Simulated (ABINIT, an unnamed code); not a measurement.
## AlOCl (Pmmn): one start, several treatments of the self-energy

Aim: compare treatments of exchange, screening and correlation for the gap of AlOCl (Pmmn).

Calculated with ABINIT 10.8.3; PBEsol and many-body steps on it, plane waves.

Report form: the programs' logs are mostly left out.

## 1. Set-up

It takes space group Pmmn (No. 59, orthorhombic). Conventional cell: a = 3.141 Å, b = 3.619 Å, c = 7.926 Å, α = 90.00°, β = 90.00°, γ = 90.00°. Nearest to Al lie 4 O at 1.86 to 1.98 Å and 2 Cl at 2.29 Å. Nearest to Cl lie 2 Al at 2.29 Å. Nearest to O lie 4 Al at 1.86 to 1.98 Å. Farther neighbours and most contacts between anions are not listed.

Structure file:

```cif
data_structure
_symmetry_space_group_name_H-M 'P 1'
_symmetry_Int_Tables_number 1
_cell_length_a 3.1414
_cell_length_b 3.6190
_cell_length_c 7.9260
_cell_angle_alpha 90.000
_cell_angle_beta 90.000
_cell_angle_gamma 90.000
_cell_volume 90.11
loop_
_atom_site_label
_atom_site_type_symbol
_atom_site_fract_x
_atom_site_fract_y
_atom_site_fract_z
_atom_site_occupancy
Al1 Al 0.50000 0.00000 0.89637 1
Al2 Al 0.00000 0.50000 0.10363 1
Cl3 Cl 0.00000 0.00000 0.68555 1
Cl4 Cl 0.50000 0.50000 0.31445 1
O5 O 0.50000 0.50000 0.95139 1
O6 O 0.00000 0.00000 0.04861 1
```

The cell and positions are those that the Materials Project relaxed with its own functionals (PBE, PBE+U or r2SCAN), kept fixed.

## 2. Empty states on the mesh, 4×4×2 mesh, 312 bands

This step: ABINIT 10.8.3; DFT, PBEsol, plane waves, norm-conserving pseudopotentials.

The sums over transitions need many empty states on a uniform mesh; this step solves for them.

Input file run.abi:

```
acell 3*1.0 Angstrom
rprim 
  3.141440150000 0.000000000000 0.000000000000
  0.000000000000 3.619023340000 0.000000000000
  0.000000000000 0.000000000000 7.925986600000
ntypat 3
znucl 13 17 8
natom 6
typat 1 1 2 2 3 3
xred 
  0.500000000000 0.000000000000 0.896373420000
  0.000000000000 0.500000000000 0.103626580000
  0.000000000000 0.000000000000 0.685550880000
  0.500000000000 0.500000000000 0.314449120000
  0.500000000000 0.500000000000 0.951388750000
  0.000000000000 0.000000000000 0.048611250000
pp_dirpath "pseudos"
pseudos "Al.upf, Cl.upf, O.upf"
ecut 36
ngkpt 4 4 2
nshiftk 1
shiftk 0 0 0
kptopt 1
chksymbreak 0
iscf -2
irdden 1
istwfk *1
nband 312
nbdbuf 28
tolwfr 1e-09
nstep 60
prtvol 0
indata_prefix "in"
outdata_prefix "out"
tmpdata_prefix "tmp"
```

Command:

```console
OMP_NUM_THREADS=1 mpirun -n 4 abinit run.abi > log
```

Elapsed: 10 min, on 4 MPI ranks of Arm Neoverse V1, shared host; peak memory 0.93 GiB; 40 min of CPU time.

Numbers from this step:

```yaml
gap: 5.750 eV
k_of_the_valence_top: 0.5, 0, 0
k_of_the_conduction_bottom: 0, 0, 0
least_direct_gap: 5.982 eV
k_points_computed: 18
lowest_point_of_the_top_converged_band_above_the_valence_top: 111.5275 eV
```

On this mesh the gap is 5.750 eV.

The density comes from a self-consistent run that is not shown.

## 3. Screening, 4×4×2 mesh, 125 bands, screening to 141.5 eV

The RPA dielectric matrix is built and inverted for each q.

This step: RPA screening on PBEsol, plane waves, norm-conserving pseudopotentials.

run.abi: that of step 2 with these lines changed.

```diff
@@ -24,10 +24,11 @@
 chksymbreak 0
-iscf -2
-irdden 1
 istwfk *1
-nband 312
-nbdbuf 28
-tolwfr 1e-09
-nstep 60
-prtvol 0
+occopt 1
+irdwfk 1
+optdriver 3
+nband 125
+ecuteps 5.2
+inclvkb 2
+awtr 1
+symchi 1
 indata_prefix "in"
```

Wall time 4.1 min (4 MPI ranks); peak memory 3.3 GiB; 17 min of CPU time.

This step gave:

```
ε∞ with local fields, on this mesh, along the program's q direction : 2.850
the same without local fields                                       : 3.326
plasma frequency                                                    : 22.13 eV
plane waves in the screening matrix                                 : 339
```

Local fields lower ε∞ by 14 %. On a Γ-centred mesh this coarse the value itself is usually too large, while a short band sum pulls it down.

## 4. G0W0, Godby-Needs plasmon pole

The self-energy is evaluated for the states that the input lists, and the levels follow from it, in one-shot runs by the linearised quasiparticle equation.

This step: G0W0 on PBEsol, plane waves, norm-conserving pseudopotentials.

run.abi: that of step 3 with these lines changed.

```diff
@@ -27,8 +27,17 @@
 irdwfk 1
-optdriver 3
+optdriver 4
 nband 125
+gwcalctyp 0
+ecutsigx 36
+symsigma 1
+nkptgw 2
+kptgw 
+  0.5000000000 0.0000000000 0.0000000000
+  0.0000000000 0.0000000000 0.0000000000
+bdgw 
+  15 18
+  15 18
 ecuteps 5.2
-inclvkb 2
-awtr 1
-symchi 1
+irdscr 1
+ppmodel 1
 indata_prefix "in"
```

Run time: 32 s. Hardware: 4 MPI ranks; peak memory 2.9 GiB.

This step gave:

```
G0W0 gap on the points computed              : 8.648 eV
starting gap on the mesh                     : 5.750 eV
k of the valence top                         : 0.5, 0, 0
k of the conduction bottom                   : 0, 0, 0
Z at the valence top                         : 0.816
Z at the conduction bottom                   : 0.848
least direct G0W0 gap on the computed points : 8.677 eV
```

The gap on the mesh goes from 5.75 eV to 8.65 eV, a correction of +2.90 eV.

## 5. G0W0, von der Linden-Horsch plasmon pole

run.abi: that of step 4 with these lines changed.

```diff
@@ -41,3 +41,3 @@
 irdscr 1
-ppmodel 1
+ppmodel 3
 indata_prefix "in"
```

The job ended after 19 s (4 MPI ranks; peak memory 2.7 GiB).

This step gave:

- G0W0 gap on the points computed: 8.834 eV
- starting gap on the mesh: 5.750 eV
- k of the valence top: 0, 0, 0
- k of the conduction bottom: 0, 0, 0
- Z at the valence top: 0.866
- Z at the conduction bottom: 0.892
- least direct G0W0 gap on the computed points: 8.834 eV

Against G0W0 in ABINIT (4×4×2 mesh, 125 bands, screening to 141.5 eV, Godby-Needs plasmon pole), the gap moves by +0.186 eV.

## 6. G0W0, Hybertsen-Louie plasmon pole

run.abi: that of step 5 with these lines changed.

```diff
@@ -41,3 +41,3 @@
 irdscr 1
-ppmodel 3
+ppmodel 2
 indata_prefix "in"
```

It took 32 s on 4 MPI ranks; peak memory 2.8 GiB; 2.1 min of CPU time.

Numbers from this step:

* G0W0 gap on the points computed: 8.708 eV
* starting gap on the mesh: 5.750 eV
* k of the valence top: 0.5, 0, 0
* k of the conduction bottom: 0, 0, 0
* least direct G0W0 gap on the computed points: 8.711 eV

Against G0W0 in ABINIT (4×4×2 mesh, 125 bands, screening to 141.5 eV, Godby-Needs plasmon pole), the gap moves by +0.060 eV.

## 7. One-shot Hartree-Fock

This step: one-shot Hartree-Fock on PBEsol, plane waves, norm-conserving pseudopotentials.

run.abi: that of step 6 with these lines changed.

```diff
@@ -28,4 +28,4 @@
 optdriver 4
-nband 125
-gwcalctyp 0
+nband 20
+gwcalctyp 5
 ecutsigx 36
@@ -39,5 +39,4 @@
   15 18
-ecuteps 5.2
-irdscr 1
-ppmodel 2
+ixc_sigma 40
+fftgw 31
 indata_prefix "in"
```

Run time: 5 s. Hardware: 4 MPI ranks; peak memory 0.25 GiB.

This step gave:

```
quasiparticle gap on the points computed              : 15.00 eV
starting gap on the mesh                              : 5.750 eV
k of the valence top                                  : 0.5, 0, 0
k of the conduction bottom                            : 0, 0, 0
least direct quasiparticle gap on the computed points : 15.08 eV
```

Against G0W0 in ABINIT (4×4×2 mesh, 125 bands, screening to 141.5 eV, Godby-Needs plasmon pole), the gap moves by +6.357 eV.

## 8. Screening, 4×4×2 mesh, 125 bands, screening to 141.5 eV

This step: RPA screening on PBEsol, plane waves, norm-conserving pseudopotentials.

run.abi: that of step 7 with these lines changed.

```diff
@@ -27,16 +27,14 @@
 irdwfk 1
-optdriver 4
-nband 20
-gwcalctyp 5
-ecutsigx 36
-symsigma 1
-nkptgw 2
-kptgw 
-  0.5000000000 0.0000000000 0.0000000000
-  0.0000000000 0.0000000000 0.0000000000
-bdgw 
-  15 18
-  15 18
-ixc_sigma 40
-fftgw 31
+optdriver 3
+nband 125
+ecuteps 5.2
+inclvkb 2
+awtr 1
+symchi 1
+gwcalctyp 2
+nfreqre 16
+freqremax 40 eV
+nfreqim 8
+spmeth 1
+nomegasf 120
 indata_prefix "in"
```

Elapsed: 5.8 min, on 4 MPI ranks; peak memory 4 GiB; 23 min of CPU time.

Numbers from this step:

| Property | Result |
| --- | --- |
| ε∞ with local fields, on this mesh, along the program's q direction | 2.854 |
| the same without local fields | 3.331 |
| plasma frequency | 22.13 eV |
| plane waves in the screening matrix | 339 |

## 9. G0W0, contour deformation

This step: G0W0 on PBEsol, plane waves, norm-conserving pseudopotentials.

run.abi: that of step 8 with these lines changed.

```diff
@@ -27,14 +27,16 @@
 irdwfk 1
-optdriver 3
+optdriver 4
 nband 125
+gwcalctyp 2
+ecutsigx 36
+symsigma 1
+nkptgw 2
+kptgw 
+  0.5000000000 0.0000000000 0.0000000000
+  0.0000000000 0.0000000000 0.0000000000
+bdgw 
+  15 18
+  15 18
 ecuteps 5.2
-inclvkb 2
-awtr 1
-symchi 1
-gwcalctyp 2
-nfreqre 16
-freqremax 40 eV
-nfreqim 8
-spmeth 1
-nomegasf 120
+irdscr 1
 indata_prefix "in"
```

Elapsed: 23 s, on 4 MPI ranks; peak memory 3.9 GiB.

This step gave:

```
G0W0 gap on the points computed              : 8.634 eV
starting gap on the mesh                     : 5.750 eV
k of the valence top                         : 0.5, 0, 0
k of the conduction bottom                   : 0, 0, 0
least direct G0W0 gap on the computed points : 8.677 eV
```

Against G0W0 in ABINIT (4×4×2 mesh, 125 bands, screening to 141.5 eV, Godby-Needs plasmon pole), the gap moves by −0.014 eV.

## 10. The runs together

Times are wall times on 4 MPI ranks of Arm Neoverse V1, shared host. The host was busy with other work, so they are no guide to cost. A run's time includes the screening step that it read.

| run | mesh | bands | screening cutoff (eV) | DFT gap (eV) | gap on the mesh (eV) | direct (eV) | ε∞ used | time |
| --- | --- | --- | --- | --- | --- | --- | --- | --- |
| G0W0, Godby-Needs plasmon pole | 4×4×2 | 125 | 141.5 | 5.750 | 8.648 | 8.677 | 2.85 | 4.7 min |
| G0W0, von der Linden-Horsch plasmon pole | 4×4×2 | 125 | 141.5 | 5.750 | 8.834 | 8.834 | 2.85 | 4.5 min |
| G0W0, Hybertsen-Louie plasmon pole | 4×4×2 | 125 | 141.5 | 5.750 | 8.708 | 8.711 | 2.85 | 4.7 min |
| one-shot Hartree-Fock | 4×4×2 | - | - | 5.750 | 15.005 | 15.081 | - | 5 s |
| G0W0, contour deformation | 4×4×2 | 125 | 141.5 | 5.750 | 8.634 | 8.677 | 2.85 | 6.2 min |

## 11. What came out

```
G0W0, Godby-Needs plasmon pole           : 8.648 eV
G0W0, von der Linden-Horsch plasmon pole : 8.834 eV
G0W0, Hybertsen-Louie plasmon pole       : 8.708 eV
one-shot Hartree-Fock                    : 15.005 eV
G0W0, contour deformation                : 8.634 eV
known limits                             : not at the basis limit; coarse k mesh
```

In words: G0W0, von der Linden-Horsch plasmon pole: +0.186 eV against G0W0, Godby-Needs plasmon pole. G0W0, Hybertsen-Louie plasmon pole: +0.060 eV against G0W0, Godby-Needs plasmon pole. One-shot Hartree-Fock: +6.357 eV against G0W0, Godby-Needs plasmon pole. G0W0, contour deformation: −0.014 eV against G0W0, Godby-Needs plasmon pole. Bare exchange alone opens the gap to 15.00 eV; against G0W0, correlation takes back 6.36 eV. Bands and cutoff are finite, so the gap is not at the basis limit. The miss can reach some tenths of an eV and take either sign; the mesh is an error of its own. In the G0W0 runs levels were corrected at 2 k points alone, so a gap called «on the mesh» is the least over those, and an edge elsewhere would be missed. The 4×4×2 mesh is coarse for this cell, which bears on the long-range parts of exchange and screening.

[Paths, hosts, dates, memory and timing lines, banners, echoed tables and standing remarks are left out of the program output.]

[Logs are printed without paths, hosts, clocks, repeated set-up lines and the standing remarks that a program may print on its own settings, such as how far it seeks lower states.]

[Runs of the session that timed out or met a known fault of the program may be left out.]

[Hosts, paths, dates, database ids (printed as entryN), source tags and the programs' standing remarks are cut or masked in the printed files.]

[G0W0 gaps are taken among the corrected bands and points alone; a level outside them can change the order at an edge.]

[Where the unnamed code stands beside ABINIT at settings called matched, ABINIT's density can come from a denser mesh and the files from another edition; pairs whose starting gaps differed by over 0.03 eV were left out, so agreement reads better than it is.]
